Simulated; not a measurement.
# B_i (void) (0) in a 72-atom cell of AlN (P6_3mc)

One charge state (0) of a interstitial in AlN (P6_3mc), run in a cell of 72 host atoms with 1 B put in.

Method: plane-wave PAW DFT, r2SCAN; relaxation and single points of a defect supercell.

### 1. Starting point

The cell holds 73 atoms: 36 Al, 36 N and 1 B. Its edges and angles: a = 9.320 Å, b = 9.320 Å, c = 9.956 Å, α = 90.0°, β = 90.0°, γ = 120.0°. It derives from AlN (space group P6_3mc). Nearest the centre at fractional (0.667, 0.667, 0.345): B73 at 0.00 Å, Al65 at 2.03 Å, N67 at 2.03 Å, Al41 at 2.03 Å, N43 at 2.03 Å, N35 at 2.03 Å, Al33 at 2.03 Å, Al66 at 2.36 Å.

Coordinates:

```xyz
73
Lattice="9.3196 0.0000 0.0000 -4.6598 8.0710 0.0000 0.0000 0.0000 9.9565" Properties=species:S:1:pos:R:3 pbc="T T T"
Al    1.5533    0.8968    2.4852
Al    0.0000    1.7936    4.9743
N     1.5533    0.8968    4.3848
N     0.0000    1.7936    1.8957
Al    1.5533    0.8968    7.4634
Al    0.0000    1.7936    9.9525
N     1.5533    0.8968    9.3631
N     0.0000    1.7936    6.8739
Al    0.0000    3.5871    2.4852
Al   -1.5533    4.4839    4.9743
N     0.0000    3.5871    4.3848
N    -1.5533    4.4839    1.8957
Al    0.0000    3.5871    7.4634
Al   -1.5533    4.4839    9.9525
N     0.0000    3.5871    9.3631
N    -1.5533    4.4839    6.8739
Al   -1.5533    6.2774    2.4852
Al   -3.1065    7.1742    4.9743
N    -1.5533    6.2774    4.3848
N    -3.1065    7.1742    1.8957
Al   -1.5533    6.2774    7.4634
Al   -3.1065    7.1742    9.9525
N    -1.5533    6.2774    9.3631
N    -3.1065    7.1742    6.8739
Al    4.6598    0.8968    2.4852
Al    3.1065    1.7936    4.9743
N     4.6598    0.8968    4.3848
N     3.1065    1.7936    1.8957
Al    4.6598    0.8968    7.4634
Al    3.1065    1.7936    9.9525
N     4.6598    0.8968    9.3631
N     3.1065    1.7936    6.8739
Al    3.1065    3.5871    2.4852
Al    1.5533    4.4839    4.9743
N     3.1065    3.5871    4.3848
N     1.5533    4.4839    1.8957
Al    3.1065    3.5871    7.4634
Al    1.5533    4.4839    9.9525
N     3.1065    3.5871    9.3631
N     1.5533    4.4839    6.8739
Al    1.5533    6.2774    2.4852
Al    0.0000    7.1742    4.9743
N     1.5533    6.2774    4.3848
N     0.0000    7.1742    1.8957
Al    1.5533    6.2774    7.4634
Al    0.0000    7.1742    9.9525
N     1.5533    6.2774    9.3631
N     0.0000    7.1742    6.8739
Al    7.7663    0.8968    2.4852
Al    6.2130    1.7936    4.9743
N     7.7663    0.8968    4.3848
N     6.2130    1.7936    1.8957
Al    7.7663    0.8968    7.4634
Al    6.2130    1.7936    9.9525
N     7.7663    0.8968    9.3631
N     6.2130    1.7936    6.8739
Al    6.2130    3.5871    2.4852
Al    4.6598    4.4839    4.9743
N     6.2130    3.5871    4.3848
N     4.6598    4.4839    1.8957
Al    6.2130    3.5871    7.4634
Al    4.6598    4.4839    9.9525
N     6.2130    3.5871    9.3631
N     4.6598    4.4839    6.8739
Al    4.6598    6.2774    2.4852
Al    3.1065    7.1742    4.9743
N     4.6598    6.2774    4.3848
N     3.1065    7.1742    1.8957
Al    4.6598    6.2774    7.4634
Al    3.1065    7.1742    9.9525
N     4.6598    6.2774    9.3631
N     3.1065    7.1742    6.8739
B     3.1065    5.3807    3.4350
```

The host's dielectric constants go in as inputs: (4.49, 4.49, 4.72) for the electrons alone, (8.15, 8.15, 9.65) with the ions, computed on the host (DFPT, PBEsol, on the r2SCAN cell), and a cell off the functional's own equilibrium shifts the ionic part.

The cell's shortest repeat is 9.3 Å.

The total moment is held at 1 μB.

### 2. Geometry, r2SCAN

Random displacements of about 0.05 Å break the site symmetry at the start, so that the relaxation can reach a distorted minimum if there is one. Forces are taken at one point at (¼, ¼, ¼). The electron count is odd, so at least one spin is unpaired; this run locks the moment at 1 μB.

q0_M1.relax/input.yaml reads:

```yaml
crystal:
  lattice:
    - [3.10652185, 3.0e-08, 0.0]
    - [-1.55326095, 2.69032682, 0.0]
    - [0.0, 0.0, 4.97823886]
  atoms:
    - { symbol: Al, position: [0.66666667, 0.33333333, 0.49920333] }
    - { symbol: Al, position: [0.33333333, 0.66666667, 0.99920333] }
    - { symbol: "N", position: [0.66666667, 0.33333333, 0.88079667] }
    - { symbol: "N", position: [0.33333333, 0.66666667, 0.38079667] }
  supercell: [3, 3, 2]
  defects:
    - { interstitial: { symbol: B, position: [0.666667, 0.666667, 0.345] } }
basis:
  ecutwfc: 500
  xc_grid: 2
hamiltonian:
  xc: r2scan
  pseudopotentials: { kind: paw, paw: { folder: soft_1 } }
kpoints:
  mp_grid: { grid: [1, 1, 1], shift: [0.25, 0.25, 0.25] }
magnetization:
  spin_polarized: true
  initial_magnetization: 1
  spin_locking: { lock_magnetization: hard }
scf:
  occupations: { method: fixed }
  max_iter: 60
output:
  forces: true
  charged_corrections: { epsilon: [4.49, 4.49, 4.72], static_epsilon: [8.15, 8.15, 9.65] }
relax:
  f_tol: 0.02
  max_steps: 80
  random_displacement: { amplitude: 0.05, seed: 1223 }
checkpoint:
  write: "../q0_M1.relax.run"
  compress: false
  write_wavefunctions: true
  write_every: 100000
```

Started as:

```
$ dft run input.yaml --threads 4 --pin off --max-ram 7536MiB --backend cpu --events-out ev --progress --plain --runs-dir out
```

Numbers of over 12 decimals in the logs are rounded to 6 here.

Output:

```text
[... repeated set-up lines and file paths are left out, and long positions are rounded to six places ...]
Warning: This run holds its total moment fixed (magnetization.spin_locking.lock_magnetization: hard) and mixes its density by anderson or broyden (scf.mixing.algorithm, typed or taken by auto). [...]
Engine: dft, aarch64-unknown-linux-gnu
Pseudopotentials: kind: paw
Pseudopotential: Al, paw, valence charge 3, recommended cutoff 500 eV (meta_gga), soft_1/Al.paw
Pseudopotential: N, paw, valence charge 5, recommended cutoff 500 eV (meta_gga), soft_1/N.paw
Pseudopotential: B, paw, valence charge 3, recommended cutoff 500 eV (meta_gga), soft_1/B.paw
Functional definition: r2SCAN
  parameter k0 = 0.174
  parameter k1 = 0.065
  parameter a1 = 4.9479
  exchange = r2scan_x(k0 = k0, k1 = k1, a1 = a1)
  correlation = r2scan_c
Crystal: 73 atoms, lattice volume = 748.907 Å³
Basis set: ecut = 500 eV, 18913 PW (Γ), exchange–correlation on 144×144×150 points (8 copies of the dense FFT grid, shifted against one another)
Bands: 219, of which v1, the nominal top of the filled ones, is band 146 counted from 1 (145 counted from 0)
Symmetry: 1 space group operations
k-points: 1
Non-local potential: Al, projectors of the file, l = 0: 2, l = 1: 2, l = 2: 1
Non-local potential: N, projectors of the file, l = 0: 2, l = 1: 2, l = 2: 1
Non-local potential: B, projectors of the file, l = 0: 2, l = 1: 2, l = 2: 1
PAW form: soft (Blöchl's): semilocal exchange-correlation on the pseudo side does not see the compensation charge
PAW frozen core: Al, regenerated for the run's functional (the file was generated under x = pbe(κ = 0.804, μ = 0.219515), c = pbe(β = 0.066725))
PAW frozen core: N, regenerated for the run's functional (the file was generated under x = pbe(κ = 0.804, μ = 0.219515), c = pbe(β = 0.066725))
PAW frozen core: B, regenerated for the run's functional (the file was generated under x = pbe(κ = 0.804, μ = 0.219515), c = pbe(β = 0.066725))
PAW one-centre angular grid: Al, 302 points (default); XC on 160 Gauss nodes
PAW one-centre angular grid: N, 302 points (default); XC on 160 Gauss nodes
PAW one-centre angular grid: B, 302 points (default); XC on 223 of its mesh's 2233 points in the sphere
Initial density: superposition of atomic densities (chi_scale 0.1, normalization cell, long waves kept (reshape's long-wave potential 0.03 eV rms))
Starting moments: Σ|m| = 1 μB on 73 of 73 sites
Initial wavefunctions: pseudopotential atomic-orbital guess
Functional: x = r2scan, c = r2scan; τ floored in thin density (d = 2e-4 eV/Å³)
SCF iter   1: F=—  HF=-33607.135755 eV  |F-HF|=—  |Δ(HF+E_count)|=         —  Δρ=6.74e-2 (↑6.74e-2 ↓6.72e-2)  dr2=1.68e2  dr2_τ=4.87e0  dr2_m=1.57e-1  M=1.000 μB ∫|m|=1.008 μB  β_m=1.20  ethr=3.10e-3  ⟨swp⟩=5.0  Hψ=1500  notcnv=0  defer=142
preconditioner: auto → Resta (q_TF=auto, 2.331 Å⁻¹)  ε∞=3.3  [insulator: Δε(μ)=0.200 eV  Ē_g=15.173 eV  n_scr=156 (ndim 8)  ℏωp=23.1 eV  f_vac=0.000  ε∞_Penn≈3.3]
spin=Collinear: Resta preconditioning applied to the charge; magnetization (m = ρ↑ − ρ↓) channel mixes plain (no charge-response kernel on spin).
SCF iter   2: F=—  HF=-33574.270861 eV  |F-HF|=—  |Δ(HF+E_count)|=    3.29e1  Δρ=3.51e-2 (↑3.51e-2 ↓3.50e-2)  dr2=4.64e1  dr2_τ=3.73e-1  dr2_m=7.34e-3  M=1.000 μB ∫|m|=1.179 μB  β_m=1.20  ethr=3.10e-3  ⟨swp⟩=3.0  Hψ=759  notcnv=0  defer=142  κ⁻¹=1.0e0(r=1)
SCF iter   3: F=—  HF=-33569.480755 eV  |F-HF|=—  |Δ(HF+E_count)|=    4.79e0  Δρ=1.76e-2 (↑1.75e-2 ↓1.76e-2)  dr2=5.87e0  dr2_τ=6.01e-2  dr2_m=6.24e-3  M=1.000 μB ∫|m|=1.326 μB  β_m=1.20  ethr=3.10e-3  ⟨swp⟩=3.0  Hψ=686  notcnv=0  defer=142  κ⁻¹=6.3e-2(r=2)
SCF iter   4: F=—  HF=-33570.151643 eV  |F-HF|=—  |Δ(HF+E_count)|=   6.71e-1  Δρ=1.17e-2 (↑1.16e-2 ↓1.17e-2)  dr2=2.03e0  dr2_τ=2.96e-2  dr2_m=2.01e-3  M=1.000 μB ∫|m|=1.267 μB  β_m=1.20  ethr=2.02e-3  ⟨swp⟩=2.0  Hψ=391  notcnv=0  defer=142  κ⁻¹=6.5e-3(r=3)
SCF iter   5: F=—  HF=-33570.310724 eV  |F-HF|=—  |Δ(HF+E_count)|=   1.59e-1  Δρ=1.86e-3 (↑1.71e-3 ↓1.86e-3)  dr2=8.16e-2  dr2_τ=9.65e-4  dr2_m=2.00e-3  M=1.000 μB ∫|m|=1.192 μB  β_m=1.20  ethr=6.97e-4  ⟨swp⟩=2.5  Hψ=603  notcnv=0  defer=142  κ⁻¹=2.4e-4(r=4)
SCF iter   6: F=—  HF=-33570.326982 eV  |F-HF|=—  |Δ(HF+E_count)|=   1.63e-2  Δρ=9.26e-4 (↑9.26e-4 ↓8.38e-4)  dr2=1.34e-2  dr2_τ=1.74e-4  dr2_m=2.95e-4  M=1.000 μB ∫|m|=1.190 μB  β_m=1.20  ethr=2.80e-5  ⟨swp⟩=3.5  Hψ=606  notcnv=0  defer=143  κ⁻¹=8.8e-5(r=5)
SCF iter   7: F=—  HF=-33570.329096 eV  |F-HF|=—  |Δ(HF+E_count)|=   2.11e-3  Δρ=6.26e-4 (↑6.26e-4 ↓6.06e-4)  dr2=6.59e-3  dr2_τ=7.69e-5  dr2_m=2.53e-5  M=1.000 μB ∫|m|=1.192 μB  β_m=1.20  ethr=4.59e-6  ⟨swp⟩=2.0  Hψ=563  notcnv=0  defer=143  κ⁻¹=1.9e-5(r=6)
SCF iter   8: F=—  HF=-33570.329291 eV  |F-HF|=—  |Δ(HF+E_count)|=   1.95e-4  Δρ=1.82e-4 (↑1.65e-4 ↓1.82e-4)  dr2=4.68e-4  dr2_τ=9.30e-6  dr2_m=7.64e-5  M=1.000 μB ∫|m|=1.198 μB  β_m=1.20  ethr=2.26e-6  ⟨swp⟩=2.0  Hψ=733  notcnv=0  defer=143  κ⁻¹=3.4e-6(r=7)
SCF iter   9: F=—  HF=-33570.329838 eV  |F-HF|=—  |Δ(HF+E_count)|=   5.47e-4  Δρ=1.58e-4 (↑1.58e-4 ↓7.56e-5)  dr2=2.54e-4  dr2_τ=2.42e-6  dr2_m=4.25e-5  M=1.000 μB ∫|m|=1.196 μB  β_m=1.20  ethr=1.61e-7  ⟨swp⟩=3.0  Hψ=710  notcnv=0  defer=143  κ⁻¹=1.8e-6(r=8)
SCF iter  10: F=—  HF=-33570.330028 eV  |F-HF|=—  |Δ(HF+E_count)|=   1.90e-4  Δρ=1.58e-4 (↑1.58e-4 ↓6.92e-5)  dr2=2.65e-4  dr2_τ=1.64e-6  dr2_m=2.78e-5  M=1.000 μB ∫|m|=1.195 μB  β_m=1.20  ethr=8.74e-8  ⟨swp⟩=3.0  Hψ=709  notcnv=0  defer=143  κ⁻¹=2.6e-7(r=8)
SCF iter  11: F=—  HF=-33570.330123 eV  |F-HF|=—  |Δ(HF+E_count)|=   9.50e-5  Δρ=1.40e-4 (↑1.40e-4 ↓6.93e-5)  dr2=2.19e-4  dr2_τ=1.37e-6  dr2_m=1.76e-5  M=1.000 μB ∫|m|=1.196 μB  β_m=1.20  ethr=8.74e-8  ⟨swp⟩=3.0  Hψ=599  notcnv=0  defer=143  κ⁻¹=1.1e-6(r=8)
SCF iter  12: F=—  HF=-33570.330234 eV  |F-HF|=—  |Δ(HF+E_count)|=   1.10e-4  Δρ=6.21e-5 (↑6.21e-5 ↓5.46e-5)  dr2=6.14e-5  dr2_τ=6.02e-7  dr2_m=1.83e-6  M=1.000 μB ∫|m|=1.198 μB  β_m=1.20  ethr=7.54e-8  ⟨swp⟩=3.0  Hψ=819  notcnv=0  defer=143  κ⁻¹=6.7e-7(r=8)
SCF iter  13: F=—  HF=-33570.330242 eV  |F-HF|=—  |Δ(HF+E_count)|=   8.45e-6  Δρ=1.62e-5 (↑1.55e-5 ↓1.62e-5)  dr2=4.17e-6  dr2_τ=5.93e-8  dr2_m=6.07e-7  M=1.000 μB ∫|m|=1.198 μB  β_m=1.20  ethr=3.44e-9  ⟨swp⟩=2.0  Hψ=1406  notcnv=0  κ⁻¹=9.9e-6(r=8)
SCF iter  14: F=—  HF=-33570.330245 eV  |F-HF|=—  |Δ(HF+E_count)|=   2.54e-6  Δρ=1.24e-5 (↑1.24e-5 ↓7.86e-6)  dr2=1.31e-6  dr2_τ=2.03e-8  dr2_m=3.21e-7  M=1.000 μB ∫|m|=1.198 μB  β_m=1.20  ethr=1.43e-9  ⟨swp⟩=4.0  Hψ=1031  notcnv=0  κ⁻¹=1.3e-4(r=8)
[...]
relax step  13: F+E_penalty+E_count = -33576.45710912 eV  Δ(F+E_penalty+E_count) = +9.630e-4 eV  max|allowed force component| = 2.863e-1 eV/Å  Δτ_max = 0.1057 Å  (7 SCF iters, dr2 threshold 1.00e-4 eV, rejected (line search))
relax step  14: F+E_penalty+E_count = -33576.48789194 eV  Δ(F+E_penalty+E_count) = -2.982e-2 eV  max|allowed force component| = 1.417e-1 eV/Å  Δτ_max = 0.0509 Å  (12 SCF iters, accepted)
relax step  15: F+E_penalty+E_count = -33576.46318412 eV  Δ(F+E_penalty+E_count) = +2.471e-2 eV  max|allowed force component| = 3.196e-1 eV/Å  Δτ_max = 0.0511 Å  (11 SCF iters, dr2 threshold 1.25e-6 eV, rejected (line search))
relax step  16: F+E_penalty+E_count = -33576.48961920 eV  Δ(F+E_penalty+E_count) = -1.727e-3 eV  max|allowed force component| = 4.763e-2 eV/Å  Δτ_max = 0.0170 Å  (12 SCF iters, accepted)
relax step  17: F+E_penalty+E_count = -33576.49019064 eV  Δ(F+E_penalty+E_count) = -5.714e-4 eV  max|allowed force component| = 3.120e-2 eV/Å  Δτ_max = 0.0063 Å  (8 SCF iters, accepted)
relax step  18: F+E_penalty+E_count = -33576.49023966 eV  Δ(F+E_penalty+E_count) = -4.902e-5 eV  max|allowed force component| = 4.488e-2 eV/Å  Δτ_max = 0.0020 Å  (7 SCF iters, accepted)
relax step  19: F+E_penalty+E_count = -33576.49028360 eV  Δ(F+E_penalty+E_count) = -4.394e-5 eV  max|allowed force component| = 3.335e-3 eV/Å  Δτ_max = 0.0014 Å  (4 SCF iters, dr2 threshold 8.64e-7 eV, accepted)
iter 1 solved again at ethr=2.09e-10 eV; its pass at ethr=3.10e-3 eV (dr2=6.08e-7 eV) is discarded
SCF iter   1: F=—  HF=-33576.490284 eV  |F-HF|=—  |Δ(HF+E_count)|=         —  Δρ=5.40e-6 (↑4.86e-6 ↓5.40e-6)  dr2=6.08e-7  dr2_τ=3.65e-9  dr2_m=4.33e-9  M=1.000 μB ∫|m|=1.141 μB  β_m=1.20  ethr=2.09e-10  ⟨swp⟩=1.0  Hψ=1010  notcnv=0  defer=132
SCF iter   2: F=—  HF=-33576.490284 eV  |F-HF|=—  |Δ(HF+E_count)|=   4.17e-8  Δρ=3.73e-6 (↑3.31e-6 ↓3.73e-6)  dr2=2.86e-7  dr2_τ=1.61e-9  dr2_m=1.22e-9  M=1.000 μB ∫|m|=1.141 μB  β_m=1.20  ethr=2.09e-10  ⟨swp⟩=2.0  Hψ=597  notcnv=0  defer=132  κ⁻¹=1.0e0(r=1)
SCF iter   3: F=—  HF=-33576.490284 eV  |F-HF|=—  |Δ(HF+E_count)|=   5.81e-8  Δρ=1.25e-6 (↑1.25e-6 ↓1.25e-6)  dr2=3.36e-8  dr2_τ=3.09e-10  dr2_m=8.83e-10  M=1.000 μB ∫|m|=1.141 μB  β_m=1.20  ethr=3.44e-11  ⟨swp⟩=2.0  Hψ=1262  notcnv=0  κ⁻¹=2.0e-2(r=2)
SCF iter   4: F=-33576.490284 eV  HF=-33576.490284 eV  |F-HF|=4.73e-10  |Δ(HF+E_count)|=   1.18e-8  Δρ=8.58e-7 (↑8.58e-7 ↓6.74e-7)  dr2=1.14e-8  dr2_τ=8.43e-11  dr2_m=2.43e-10  M=1.000 μB ∫|m|=1.141 μB  ethr=1.16e-11  ⟨swp⟩=3.0  Hψ=1028  notcnv=0
SCF 20 converged in 4 iterations: F = -33576.490284 eV  dr2 = 1.14e-8
relax step  20: F+E_penalty+E_count = -33576.49028379 eV  Δ(F+E_penalty+E_count) = -1.944e-7 eV  max|allowed force component| = 3.452e-3 eV/Å  Δτ_max = 0.0000 Å  (4 SCF iters, accepted)
NSCF: frozen V_eff on 1 k-points
the band table was solved once a step of the walk had ended and its energy, with any forces and stress, was formed, with the checks that follow a solve (2380 applications of the Hamiltonian). They found nothing against the state; [...]
iter 1 solved again at ethr=3.93e-12 eV; its pass at ethr=3.10e-3 eV (dr2=1.14e-8 eV) is discarded
SCF iter   1: F=—  HF=-33576.490284 eV  |F-HF|=—  |Δ(HF+E_count)|=         —  Δρ=8.58e-7 (↑8.58e-7 ↓6.74e-7)  dr2=1.14e-8  dr2_τ=8.45e-11  dr2_m=2.42e-10  M=1.000 μB ∫|m|=1.141 μB  β_m=1.20  ethr=3.93e-12  ⟨swp⟩=1.0  Hψ=1216  notcnv=0
SCF iter   2: F=-33576.490284 eV  HF=-33576.490284 eV  |F-HF|=1.16e-10  |Δ(HF+E_count)|=   1.35e-9  Δρ=6.78e-7 (↑6.78e-7 ↓5.62e-7)  dr2=7.83e-9  dr2_τ=3.22e-11  dr2_m=5.73e-11  M=1.000 μB ∫|m|=1.141 μB  ethr=3.92e-12  ⟨swp⟩=3.0  Hψ=739  notcnv=0
SCF 21 converged in 2 iterations: F = -33576.490284 eV  dr2 = 7.83e-9
NSCF: frozen V_eff on 1 k-points
the band table was solved once a step of the walk had ended and its energy, with any forces and stress, was formed, with the checks that follow a solve (1563 applications of the Hamiltonian). They found nothing against the state; [...]
SCF converged after 2 iterations
Stability not checked: this state was not tested for a lower state beside it, because the mixer in use, unlike msr1, does not test its closes by its own steps (another_mixer; see scf.mixing.algorithm and scf.lower_state_search)
Magnetization: 1.0000 μB (146.0000 up, 145.0000 down)
Absolute magnetization: 1.1445 μB (∫|ρ↑−ρ↓|, with the PAW one-centre terms)
Spin contamination: 0.0076 ħ² per cell (⟨S²⟩ above its minimum at these occupations)
Per-site moments (μB) at R_I (Å): [(1.779933444195809e-5, 0.776286), (0.0018961, 0.771407), (-0.000215727, 0.777251), [... 70 left out ...]
Free energy (F): -33576.490284 eV
Harris-Foulkes:  -33576.490284 eV  (|F-HF|=1.16e-10)
Internal energy: -33576.490284 eV  (E = F + TS)
E sigma→0 (E₀):  -33576.490284 eV
Fermi energy:    10.110368 (↑ 10.110368, ↓ 7.591248) eV
--- Per-component energies (eV) ---
  E_band       = 439.372181
  E_kinetic    = 5750.167734
  E_local      = -7637.649667  (includes V_loc(G=0)·N_el)
  E_nonlocal   = 1583.688242
  E_hartree    = 2850.093363
  E_xc         = -3504.827580
  E_vxc        = -4294.261670  (∫ρ·V_xc dr)
  E_paw        = -21861.736778  (= ΣΔE_a)
  E_vpaw       = -891.518979  (= ΣTr[D̂ρ^β])
  E_aug_tail   = 0.000333  (compensation charges beyond the density's cutoff)
  E_vtau       = 228.759509  (kinetic-family band-sum trace: ∫τ·v_τ [+ j·A + Jᵃ·Aᵃ] dr)
  E_ewald      = -10752.979263
  E_core_change = -3.246667  (= ΣΔE_core)
  E_smearing   = -0.000000  (= −TS)
  E_closure    = -0.000000  (closes the sum)
  Σ components = -33576.490284   (vs F -33576.490284, Δ=0.00e0)
--- Forces (eV/Å), atoms counted from 1 ---
  atom   1  Al    -0.00048759     0.00004723     0.00032342
  atom   2  Al     0.00079763     0.00005941    -0.00062962
  [... 30 atoms left out ...]
  atom  33  Al    -0.00001008    -0.00038562    -0.00002315
  [... 1 atom left out ...]
  atom  35  N      0.00023942     0.00067490    -0.00081050
  [... 5 atoms left out ...]
  atom  41  Al    -0.00125499     0.00091502    -0.00094693
  [... 1 atom left out ...]
  atom  43  N      0.00022889     0.00168911     0.00302699
  [... 16 atoms left out ...]
  atom  60  N      0.00031663    -0.00003371    -0.00024756
  [... 4 atoms left out ...]
  atom  65  Al    -0.00119129     0.00026848     0.00005921
  atom  66  Al    -0.00054777    -0.00207862    -0.00260845
  atom  67  N      0.00158791     0.00003321    -0.00081705
  atom  68  N     -0.00080400     0.00019415     0.00057135
  [... 4 atoms left out ...]
  atom  73  B      0.00207459    -0.00122389     0.00123302
  max |Σ_I F_I| component: 3.10e-2 eV/Å
--- Band table (eV) ---
  k-point 0 ↑: bands = ["-10.0888", "-8.6405", "-8.3828", "-8.2919", [... 211 left out ...] "18.0674", "18.1721", "18.3832", "18.4957"]
  k-point 0 ↓: bands = ["-9.8765", "-8.6322", "-8.3791", "-8.2811", [... 211 left out ...] "18.0809", "18.2030", "18.4613", "18.5372"]
--- Relaxed structure (20 steps of the walk, 18 accepted, 0 SCFs on fresh bases) ---
  F+E_penalty+E_count = -33576.49028379 eV   max|allowed force component| = 3.452e-3 eV/Å
  atoms:
    - { symbol: Al, position: [0.224700, 0.110012, 0.248606] }
    - { symbol: Al, position: [0.113432, 0.221450, 0.497914] }
    [... 30 atoms left out ...]
    - { symbol: Al, position: [0.557065, 0.444824, 0.246344] }
    [... 1 atom left out ...]
    - { symbol: N, position: [0.555748, 0.445639, 0.439301] }
    [... 5 atoms left out ...]
    - { symbol: Al, position: [0.560198, 0.775744, 0.197103] }
    [... 1 atom left out ...]
    - { symbol: N, position: [0.542325, 0.770369, 0.524637] }
    [... 16 atoms left out ...]
    - { symbol: N, position: [0.780731, 0.554700, 0.190412] }
    [... 4 atoms left out ...]
    - { symbol: Al, position: [0.890260, 0.778736, 0.246349] }
    - { symbol: Al, position: [0.794975, 0.896924, 0.507681] }
    - { symbol: N, position: [0.891804, 0.777633, 0.439217] }
    - { symbol: N, position: [0.791846, 0.892803, 0.170194] }
    [... 4 atoms left out ...]
    - { symbol: B, position: [0.574269, 0.783972, 0.392073] }
```

Wall time 10 min (4 threads of Arm Neoverse V1, shared host); peak memory 2.7 GiB; 40 min of CPU time.

Step by step:

```csv
step,energy less that of the first step (eV),largest force component (eV/Å)
1,0.0000,2.8323
2,-2.5721,2.3341
3,-4.2274,1.8187
4,-4.5483,1.0154
5,-4.9051,0.5036
6,-4.9747,0.7279
7,-5.2403,1.0110
8,-5.3719,1.1111
9,-5.5734,0.5735
10,-5.7629,1.0628
11,-6.0029,0.4685
12,-6.1278,0.9617
13,-6.1269,0.2863
14,-6.1576,0.1417
15,-6.1329,0.3196
16,-6.1594,0.0476
17,-6.1599,0.0312
18,-6.1600,0.0449
19,-6.1600,0.0033
20,-6.1600,0.0035
```

Relaxation steps 13, 15 were tried and not accepted.

The atoms that moved most (Å, from the sites as typed, ahead of the random displacement, the mean shift of all atoms taken out):

```csv
atom,dx,dy,dz,length
B73,-1.414,0.943,0.470,1.763
N43,-0.095,-0.064,0.840,0.848
Al41,0.046,-0.021,-0.521,0.524
Al42,-0.150,0.050,0.165,0.228
N68,0.106,0.027,-0.200,0.228
Al34,-0.020,-0.172,0.146,0.227
N36,0.036,-0.090,-0.168,0.194
N40,0.027,-0.115,0.124,0.171
```

The largest force component ends at 0.0035 eV/Å, within the tolerance of 0.02 eV/Å. The energy fell by 6.16 eV, counted from the randomly displaced start.

Neighbours of B73 at the end:

```csv
atom,distance (Å)
N43,1.345
Al41,1.945
Al66,2.121
Al34,2.356
Al42,2.393
N68,2.822
N44,2.883
N36,2.912
```

Among the atoms that came to bonding distance: N43–B73 1.34 Å (from 2.03).

(Continued in part 2 of 2.)

[Logs are printed without paths, hosts, clocks, repeated set-up lines and the standing remarks that a program may print on its own settings, such as how far it seeks lower states.]

[Hosts, paths, dates, database ids (printed as entryN), source tags and the programs' standing remarks are cut or masked in the printed files.]

[A defect's name tells the site on which it was built; relaxed atoms can leave that site.]

[For some hosts the program warned that the k-mesh of the response run may be too coarse for force constants and the static dielectric constant; such warnings are not shown here.]
